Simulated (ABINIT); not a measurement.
# A GW run on CsSnBr3 (Pm-3m) in ABINIT, with inputs changed, part 2 of 3

Aim: change inputs of a GW run on CsSnBr3 (Pm-3m) and see what moves.

ABINIT 10.8.3; PBE and many-body steps on it, plane waves. Known limits of the many-body steps: not at the basis limit; exchange with frozen shells missing; screening runs away on this mesh; no spin-orbit coupling; coarse k mesh.

So far. Step 4 (Broadening of the poles): Against G0W0 in ABINIT (2×2×2 mesh, 279 bands, screening to 136.1 eV, Godby-Needs plasmon pole), the gap moves by +0.000 eV. Step 5 (No symmetry in the self-energy): Against G0W0 in ABINIT (2×2×2 mesh, 279 bands, screening to 136.1 eV, Godby-Needs plasmon pole), the gap moves by −0.001 eV.

**6. Fewer bands in the self-energy**

Level of this step: G0W0 on PBE, plane waves, norm-conserving pseudopotentials (ABINIT).

run.abi reads:

```
acell 3*1.0 Angstrom
rprim 
  5.784800000000 0.000000000000 0.000000000000
  0.000000000000 5.784800000000 0.000000000000
  0.000000000000 0.000000000000 5.784800000000
ntypat 3
znucl 55 50 35
natom 5
typat 1 2 3 3 3
xred 
  0.000000000000 0.000000000000 0.000000000000
  0.500000000000 0.500000000000 0.500000000000
  0.500000000000 0.000000000000 0.500000000000
  0.500000000000 0.500000000000 0.000000000000
  0.000000000000 0.500000000000 0.500000000000
pp_dirpath "pseudos"
pseudos "Cs.upf, Sn.upf, Br.upf"
ecut 32
ngkpt 2 2 2
nshiftk 1
shiftk 0 0 0
kptopt 1
chksymbreak 0
istwfk *1
occopt 1
irdwfk 1
optdriver 4
nband 32
gwcalctyp 0
ecutsigx 32
symsigma 1
nkptgw 2
kptgw 
  0.5000000000 0.5000000000 0.5000000000
  0.0000000000 0.0000000000 0.0000000000
bdgw 
  19 25
  20 25
ecuteps 5
irdscr 1
ppmodel 1
indata_prefix "in"
outdata_prefix "out"
tmpdata_prefix "tmp"
```

Command:

```console
> OMP_NUM_THREADS=1 mpirun -n 8 abinit run.abi > log
```

The log of the run:

```text
.Version 10.8.3 of ABINIT. v10.8.2 released Aug 2026.

 Symmetries : space group Pm -3 m (#221); Bravais cP (primitive cubic)
[... echo of the input left out ...]
== DATASET  1 ==================================================================
-   mpi_nproc: 8, omp_nthreads: 1 (-1 if OMP is not activated)

--- !DatasetInfo
iteration_state: {dtset: 1, }
dimensions: {natom: 5, nkpt: 4, mband: 32, nsppol: 1, nspinor: 1, nspden: 1, mpw: 11360, }
cutoff_energies: {ecut:  32.0, pawecutdg:  -1.0, }
electrons: {nelect:   4.40000000E+01, charge:   0.00000000E+00, occopt:   1.00000000E+00, tsmear:   1.00000000E-02, }

 SIGMA: Calculation of the GW corrections

 Based on a program developped by R.W. Godby, V. Olevano, G. Onida, and L. Reining.
 Incorporated in ABINIT by V. Olevano, G.-M. Rignanese, and M. Torrent.
.Using double precision arithmetic ; gwpc =  8

[... cell and pseudopotentials left out ...]
--------------------------------------------------------------------------------

 ==== K-mesh for the wavefunctions ====
 Number of points in the irreducible wedge :     4
[... list of points left out ...]
 Together with 48 symmetry operations and time-reversal symmetry
 yields     8 points in the full Brillouin Zone.

 ==== Q-mesh for screening function ====
 Number of points in the irreducible wedge :     4
[... list of points left out ...]
 Together with 48 symmetry operations and time-reversal symmetry
 yields     8 points in the full Brillouin Zone.

 vcoul_init : cutoff-mode = AUXILIARY_FUNCTION
 q-points for optical limit:   1
     1)      0.000010    0.000020    0.000030
 setmesh: FFT mesh size selected  =    60x   60x   60
          total number of points  =       216000

 Number of electrons calculated from density =   44.0000; Expected =   44.0000
[...]
number of omega for Sigma on real axis              0
 max omega for Sigma on real axis  [eV]           0.00
 zcut for avoiding poles [eV]                     0.10

 EPSILON^-1 parameters (SCR file):
 dimension of the eps^-1 matrix on file            739
 dimension of the eps^-1 matrix used               739
 number of plane-waves for wavefunctions         11123
 number of bands                                   279
 number of q-points in IBZ                           4
 number of frequencies                               2
 number of real frequencies                          1
 number of imag frequencies                          1

 matrix elements of self-energy operator (all in [eV])

 Perturbative Calculation

--- !SelfEnergy_ee
iteration_state: {dtset: 1, }
kpoint     : [   0.500,    0.500,    0.500, ]
spin       : 1
KS_gap     :    0.354
QP_gap     :    0.664
Delta_QP_KS:    0.309
data: !SigmaeeData |
     Band     E0 <VxcDFT>   SigX SigC(E0)      Z dSigC/dE  Sig(E)    E-E0       E
       19   0.445 -12.911 -16.414   4.444   0.790  -0.265 -12.168   0.744   1.188
       20   0.445 -12.911 -16.414   4.444   0.790  -0.265 -12.168   0.744   1.188
       21   0.445 -12.911 -16.414   4.444   0.790  -0.265 -12.168   0.744   1.188
[...]
--- !SelfEnergy_ee
iteration_state: {dtset: 1, }
kpoint     : [   0.000,    0.000,    0.000, ]
spin       : 1
KS_gap     :    5.162
QP_gap     :    5.489
Delta_QP_KS:    0.327
data: !SigmaeeData |
     Band     E0 <VxcDFT>   SigX SigC(E0)      Z dSigC/dE  Sig(E)    E-E0       E
[...]
24   6.219  -6.461  -2.803  -2.026   0.861  -0.161  -5.055   1.406   7.625
       25   6.219  -6.461  -2.803  -2.026   0.861  -0.161  -5.055   1.406   7.625

== END DATASET(S) ==============================================================
================================================================================

 -outvars: echo values of variables after computation  --------
           etotal      0.0000000000E+00
            nband          32
             nkpt           4
          spgroup         221
 [... the other variables as echoed above ...]

 Calculation completed.
```

Elapsed: 11 s, on 8 MPI ranks of Arm Neoverse V1, shared host; peak memory 3 GiB.

Numbers from this step:

```
G0W0 gap on the points computed              : 0.6640 eV
starting gap on the mesh                     : 0.3543 eV
k of the valence top                         : 0.5, 0.5, 0.5
k of the conduction bottom                   : 0.5, 0.5, 0.5
Z at the valence top                         : 0.807
Z at the conduction bottom                   : 0.82
least direct G0W0 gap on the computed points : 0.6640 eV
```

**7. Smaller part of the screening matrix**

Changes to run.abi since step 6:

```diff
@@ -27,3 +27,3 @@
 optdriver 4
-nband 32
+nband 279
 gwcalctyp 0
@@ -38,3 +38,3 @@
   20 25
-ecuteps 5
+ecuteps 1.2
 irdscr 1
```

The log of the run:

```text
.Version 10.8.3 of ABINIT. v10.8.2 released Aug 2026.

 Symmetries : space group Pm -3 m (#221); Bravais cP (primitive cubic)
[... echo of the input left out ...]
== DATASET  1 ==================================================================
-   mpi_nproc: 8, omp_nthreads: 1 (-1 if OMP is not activated)

--- !DatasetInfo
iteration_state: {dtset: 1, }
dimensions: {natom: 5, nkpt: 4, mband: 279, nsppol: 1, nspinor: 1, nspden: 1, mpw: 11360, }
cutoff_energies: {ecut:  32.0, pawecutdg:  -1.0, }
electrons: {nelect:   4.40000000E+01, charge:   0.00000000E+00, occopt:   1.00000000E+00, tsmear:   1.00000000E-02, }

 SIGMA: Calculation of the GW corrections

 Based on a program developped by R.W. Godby, V. Olevano, G. Onida, and L. Reining.
 Incorporated in ABINIT by V. Olevano, G.-M. Rignanese, and M. Torrent.
.Using double precision arithmetic ; gwpc =  8

[... cell and pseudopotentials left out ...]
--------------------------------------------------------------------------------

 ==== K-mesh for the wavefunctions ====
 Number of points in the irreducible wedge :     4
[... list of points left out ...]
 Together with 48 symmetry operations and time-reversal symmetry
 yields     8 points in the full Brillouin Zone.

 ==== Q-mesh for screening function ====
 Number of points in the irreducible wedge :     4
[... list of points left out ...]
 Together with 48 symmetry operations and time-reversal symmetry
 yields     8 points in the full Brillouin Zone.

 vcoul_init : cutoff-mode = AUXILIARY_FUNCTION
 q-points for optical limit:   1
     1)      0.000010    0.000020    0.000030
 setmesh: FFT mesh size selected  =    60x   60x   60
          total number of points  =       216000

 Number of electrons calculated from density =   44.0000; Expected =   44.0000
[...]
number of omega for Sigma on real axis              0
 max omega for Sigma on real axis  [eV]           0.00
 zcut for avoiding poles [eV]                     0.10

 EPSILON^-1 parameters (SCR file):
 dimension of the eps^-1 matrix on file            739
 dimension of the eps^-1 matrix used                81
 number of plane-waves for wavefunctions         11123
 number of bands                                   279
 number of q-points in IBZ                           4
 number of frequencies                               2
 number of real frequencies                          1
 number of imag frequencies                          1

 matrix elements of self-energy operator (all in [eV])

 Perturbative Calculation

--- !SelfEnergy_ee
iteration_state: {dtset: 1, }
kpoint     : [   0.500,    0.500,    0.500, ]
spin       : 1
KS_gap     :    0.354
QP_gap     :    0.578
Delta_QP_KS:    0.224
data: !SigmaeeData |
     Band     E0 <VxcDFT>   SigX SigC(E0)      Z dSigC/dE  Sig(E)    E-E0       E
       19   0.445 -12.911 -16.414   2.942   0.784  -0.275 -13.351  -0.440   0.005
       20   0.445 -12.911 -16.414   2.942   0.784  -0.275 -13.351  -0.440   0.005
       21   0.445 -12.911 -16.414   2.942   0.784  -0.275 -13.351  -0.440   0.005
[...]
--- !SelfEnergy_ee
iteration_state: {dtset: 1, }
kpoint     : [   0.000,    0.000,    0.000, ]
spin       : 1
KS_gap     :    5.162
QP_gap     :    5.599
Delta_QP_KS:    0.437
data: !SigmaeeData |
     Band     E0 <VxcDFT>   SigX SigC(E0)      Z dSigC/dE  Sig(E)    E-E0       E
[...]
24   6.219  -6.461  -2.803  -3.462   0.830  -0.205  -6.299   0.162   6.382
       25   6.219  -6.461  -2.803  -3.462   0.830  -0.205  -6.299   0.162   6.382

== END DATASET(S) ==============================================================
================================================================================

 -outvars: echo values of variables after computation  --------
           etotal      0.0000000000E+00
            nband         279
             nkpt           4
          spgroup         221
 [... the other variables as echoed above ...]

 Calculation completed.
```

Elapsed: 6.7 s, on 8 MPI ranks; peak memory 2.2 GiB; 53 s of CPU time.

This step gave:

```yaml
g0w0_gap_on_the_points_computed: 0.5780 eV
starting_gap_on_the_mesh: 0.3543 eV
k_of_the_valence_top: 0.5, 0.5, 0.5
k_of_the_conduction_bottom: 0.5, 0.5, 0.5
z_at_the_valence_top: 0.797
z_at_the_conduction_bottom: 0.802
least_direct_g0w0_gap_on_the_computed_points: 0.5780 eV
```

**8. Exchange cutoff**

Changes to run.abi since step 7:

```diff
@@ -29,3 +29,3 @@
 gwcalctyp 0
-ecutsigx 32
+ecutsigx 9.6
 symsigma 1
@@ -38,3 +38,3 @@
   20 25
-ecuteps 1.2
+ecuteps 5
 irdscr 1
```

The log of the run:

```text
.Version 10.8.3 of ABINIT. v10.8.2 released Aug 2026.

 Symmetries : space group Pm -3 m (#221); Bravais cP (primitive cubic)
[... echo of the input left out ...]
== DATASET  1 ==================================================================
-   mpi_nproc: 8, omp_nthreads: 1 (-1 if OMP is not activated)

--- !DatasetInfo
iteration_state: {dtset: 1, }
dimensions: {natom: 5, nkpt: 4, mband: 279, nsppol: 1, nspinor: 1, nspden: 1, mpw: 11360, }
cutoff_energies: {ecut:  32.0, pawecutdg:  -1.0, }
electrons: {nelect:   4.40000000E+01, charge:   0.00000000E+00, occopt:   1.00000000E+00, tsmear:   1.00000000E-02, }

 SIGMA: Calculation of the GW corrections

 Based on a program developped by R.W. Godby, V. Olevano, G. Onida, and L. Reining.
 Incorporated in ABINIT by V. Olevano, G.-M. Rignanese, and M. Torrent.
.Using double precision arithmetic ; gwpc =  8

[... cell and pseudopotentials left out ...]
--------------------------------------------------------------------------------

 ==== K-mesh for the wavefunctions ====
 Number of points in the irreducible wedge :     4
[... list of points left out ...]
 Together with 48 symmetry operations and time-reversal symmetry
 yields     8 points in the full Brillouin Zone.

 ==== Q-mesh for screening function ====
 Number of points in the irreducible wedge :     4
[... list of points left out ...]
 Together with 48 symmetry operations and time-reversal symmetry
 yields     8 points in the full Brillouin Zone.

 vcoul_init : cutoff-mode = AUXILIARY_FUNCTION
 q-points for optical limit:   1
     1)      0.000010    0.000020    0.000030
 setmesh: FFT mesh size selected  =    45x   45x   45
          total number of points  =        91125

 Number of electrons calculated from density =   44.0000; Expected =   44.0000
[...]
number of omega for Sigma on real axis              0
 max omega for Sigma on real axis  [eV]           0.00
 zcut for avoiding poles [eV]                     0.10

 EPSILON^-1 parameters (SCR file):
 dimension of the eps^-1 matrix on file            739
 dimension of the eps^-1 matrix used               739
 number of plane-waves for wavefunctions         11123
 number of bands                                   279
 number of q-points in IBZ                           4
 number of frequencies                               2
 number of real frequencies                          1
 number of imag frequencies                          1

 matrix elements of self-energy operator (all in [eV])

 Perturbative Calculation

--- !SelfEnergy_ee
iteration_state: {dtset: 1, }
kpoint     : [   0.500,    0.500,    0.500, ]
spin       : 1
KS_gap     :    0.354
QP_gap     :    0.908
Delta_QP_KS:    0.553
data: !SigmaeeData |
     Band     E0 <VxcDFT>   SigX SigC(E0)      Z dSigC/dE  Sig(E)    E-E0       E
       19   0.445 -12.911 -16.411   2.706   0.768  -0.303 -13.520  -0.609  -0.165
       20   0.445 -12.911 -16.411   2.706   0.768  -0.303 -13.520  -0.609  -0.165
       21   0.445 -12.911 -16.411   2.706   0.768  -0.303 -13.520  -0.609  -0.165
[...]
--- !SelfEnergy_ee
iteration_state: {dtset: 1, }
kpoint     : [   0.000,    0.000,    0.000, ]
spin       : 1
KS_gap     :    5.162
QP_gap     :    5.806
Delta_QP_KS:    0.644
data: !SigmaeeData |
     Band     E0 <VxcDFT>   SigX SigC(E0)      Z dSigC/dE  Sig(E)    E-E0       E
[...]
24   6.219  -6.461  -2.802  -3.470   0.827  -0.209  -6.305   0.156   6.375
       25   6.219  -6.461  -2.802  -3.470   0.827  -0.209  -6.305   0.156   6.375

== END DATASET(S) ==============================================================
================================================================================

 -outvars: echo values of variables after computation  --------
           etotal      0.0000000000E+00
            nband         279
             nkpt           4
          spgroup         221
 [... the other variables as echoed above ...]

 Calculation completed.
```

Run time: 51 s. Hardware: 8 MPI ranks; peak memory 3.5 GiB.

Numbers from this step:

| Property | Result |
| --- | --- |
| G0W0 gap on the points computed | 0.9080 eV |
| starting gap on the mesh | 0.3543 eV |
| k of the valence top | 0.5, 0.5, 0.5 |
| k of the conduction bottom | 0.5, 0.5, 0.5 |
| Z at the valence top | 0.78 |
| Z at the conduction bottom | 0.795 |
| least direct G0W0 gap on the computed points | 0.9080 eV |

**9. Contour deformation on a plasmon-pole file**

Changes to run.abi since step 8:

```diff
@@ -28,4 +28,4 @@
 nband 279
-gwcalctyp 0
-ecutsigx 9.6
+gwcalctyp 2
+ecutsigx 32
 symsigma 1
@@ -40,3 +40,2 @@
 irdscr 1
-ppmodel 1
 indata_prefix "in"
```

The log of the run:

```text
.Version 10.8.3 of ABINIT. v10.8.2 released Aug 2026.

 Symmetries : space group Pm -3 m (#221); Bravais cP (primitive cubic)
================================================================================
 Values of the parameters that define the memory need of the present run
     intxc =       0    ionmov =       0      iscf =       7    lmnmax =       8
     lnmax =       8     mgfft =      60  mpssoang =       4    mqgrid =    3001
     natom =       5  nloc_mem =       1    nspden =       1   nspinor =       1
    nsppol =       1      nsym =      48    n1xccc =    2501    ntypat =       3
    occopt =       1   xclevel =       2
-    mband =         279        mffmem =           1         mkmem =           1
       mpw =       11360          nfft =      216000          nkpt =           4
================================================================================
  Rough estimation (10% accuracy) of disk space for files :
================================================================================

--------------------------------------------------------------------------------
------------- Echo of variables that govern the present computation ------------
--------------------------------------------------------------------------------
 -outvars: echo values of preprocessed input variables --------
            acell      1.8897261259E+00  1.8897261259E+00  1.8897261259E+00 Bohr

             bdgw          19      25      20      25
      chksymbreak           0
             ecut      3.20000000E+01 Hartree
          ecuteps      5.00000000E+00 Hartree
         ecutsigx      3.20000000E+01 Hartree
          ecutwfn      3.20000000E+01 Hartree
-          fftalg         312
        gwcalctyp           2
           irdscr           1
[...]
setmesh: FFT mesh size selected  =    60x   60x   60
          total number of points  =       216000

 Number of electrons calculated from density =   44.0000; Expected =   44.0000
 average of density, n =  0.033681
 r_s =    1.9209
 omega_plasma =   17.7032 [eV]

 === KS Band Gaps ===
  >>>> For spin  1
   Minimum direct gap =   0.3544 [eV], located at k-point      :   0.5000  0.5000  0.5000
   Fundamental gap    =   0.3544 [eV], Top of valence bands at :   0.5000  0.5000  0.5000
                                       Bottom of conduction at :   0.5000  0.5000  0.5000
 SIGMA fundamental parameters:
 CONTOUR DEFORMATION
 number of plane-waves for SigmaX                11123
 number of plane-waves for SigmaC and W            739
 number of plane-waves for wavefunctions         11123
 number of bands                                   279
 number of independent spin polarizations            1
 number of spinorial components                      1
 number of k-points in IBZ                           4
 number of q-points in IBZ                           4
 number of symmetry operations                      48
 number of k-points in BZ                            8
 number of q-points in BZ                            8
 number of frequencies for dSigma/dE                 9
 frequency step for dSigma/dE [eV]                0.25
 number of omega for Sigma on real axis              0
 max omega for Sigma on real axis  [eV]           0.00
 zcut for avoiding poles [eV]                     0.10

 EPSILON^-1 parameters (SCR file):
 dimension of the eps^-1 matrix on file            739
 dimension of the eps^-1 matrix used               739
 number of plane-waves for wavefunctions         11123
 number of bands                                   279
 number of q-points in IBZ                           4
 number of frequencies                               2
 number of real frequencies                          1
 number of imag frequencies                          1

 matrix elements of self-energy operator (all in [eV])

 Perturbative Calculation

--- !ERROR
message: |
    Fatal error

--- !ERROR
message: |
    Fatal error

--- from the log ---
Fatal error
```

The job ended after 5.2 s (8 MPI ranks; peak memory 0.38 GiB).

The run stopped with an error after 5.2 s.

The fault put into this input: contour deformation on a plasmon-pole file.

(Part 2 of 3 ends here.)

[Paths, hosts, dates, memory and timing lines, banners, echoed tables and standing remarks are left out of the program output.]

[Logs are printed without paths, hosts, clocks, repeated set-up lines and the standing remarks that a program may print on its own settings, such as how far it seeks lower states.]

[Runs of the session that timed out or met a known fault of the program may be left out.]

[Hosts, paths, dates, database ids (printed as entryN), source tags and the programs' standing remarks are cut or masked in the printed files.]

[G0W0 gaps are taken among the corrected bands and points alone; a level outside them can change the order at an edge.]

[Where the unnamed code stands beside ABINIT at settings called matched, ABINIT's density can come from a denser mesh and the files from another edition; pairs whose starting gaps differed by over 0.03 eV were left out, so agreement reads better than it is.]
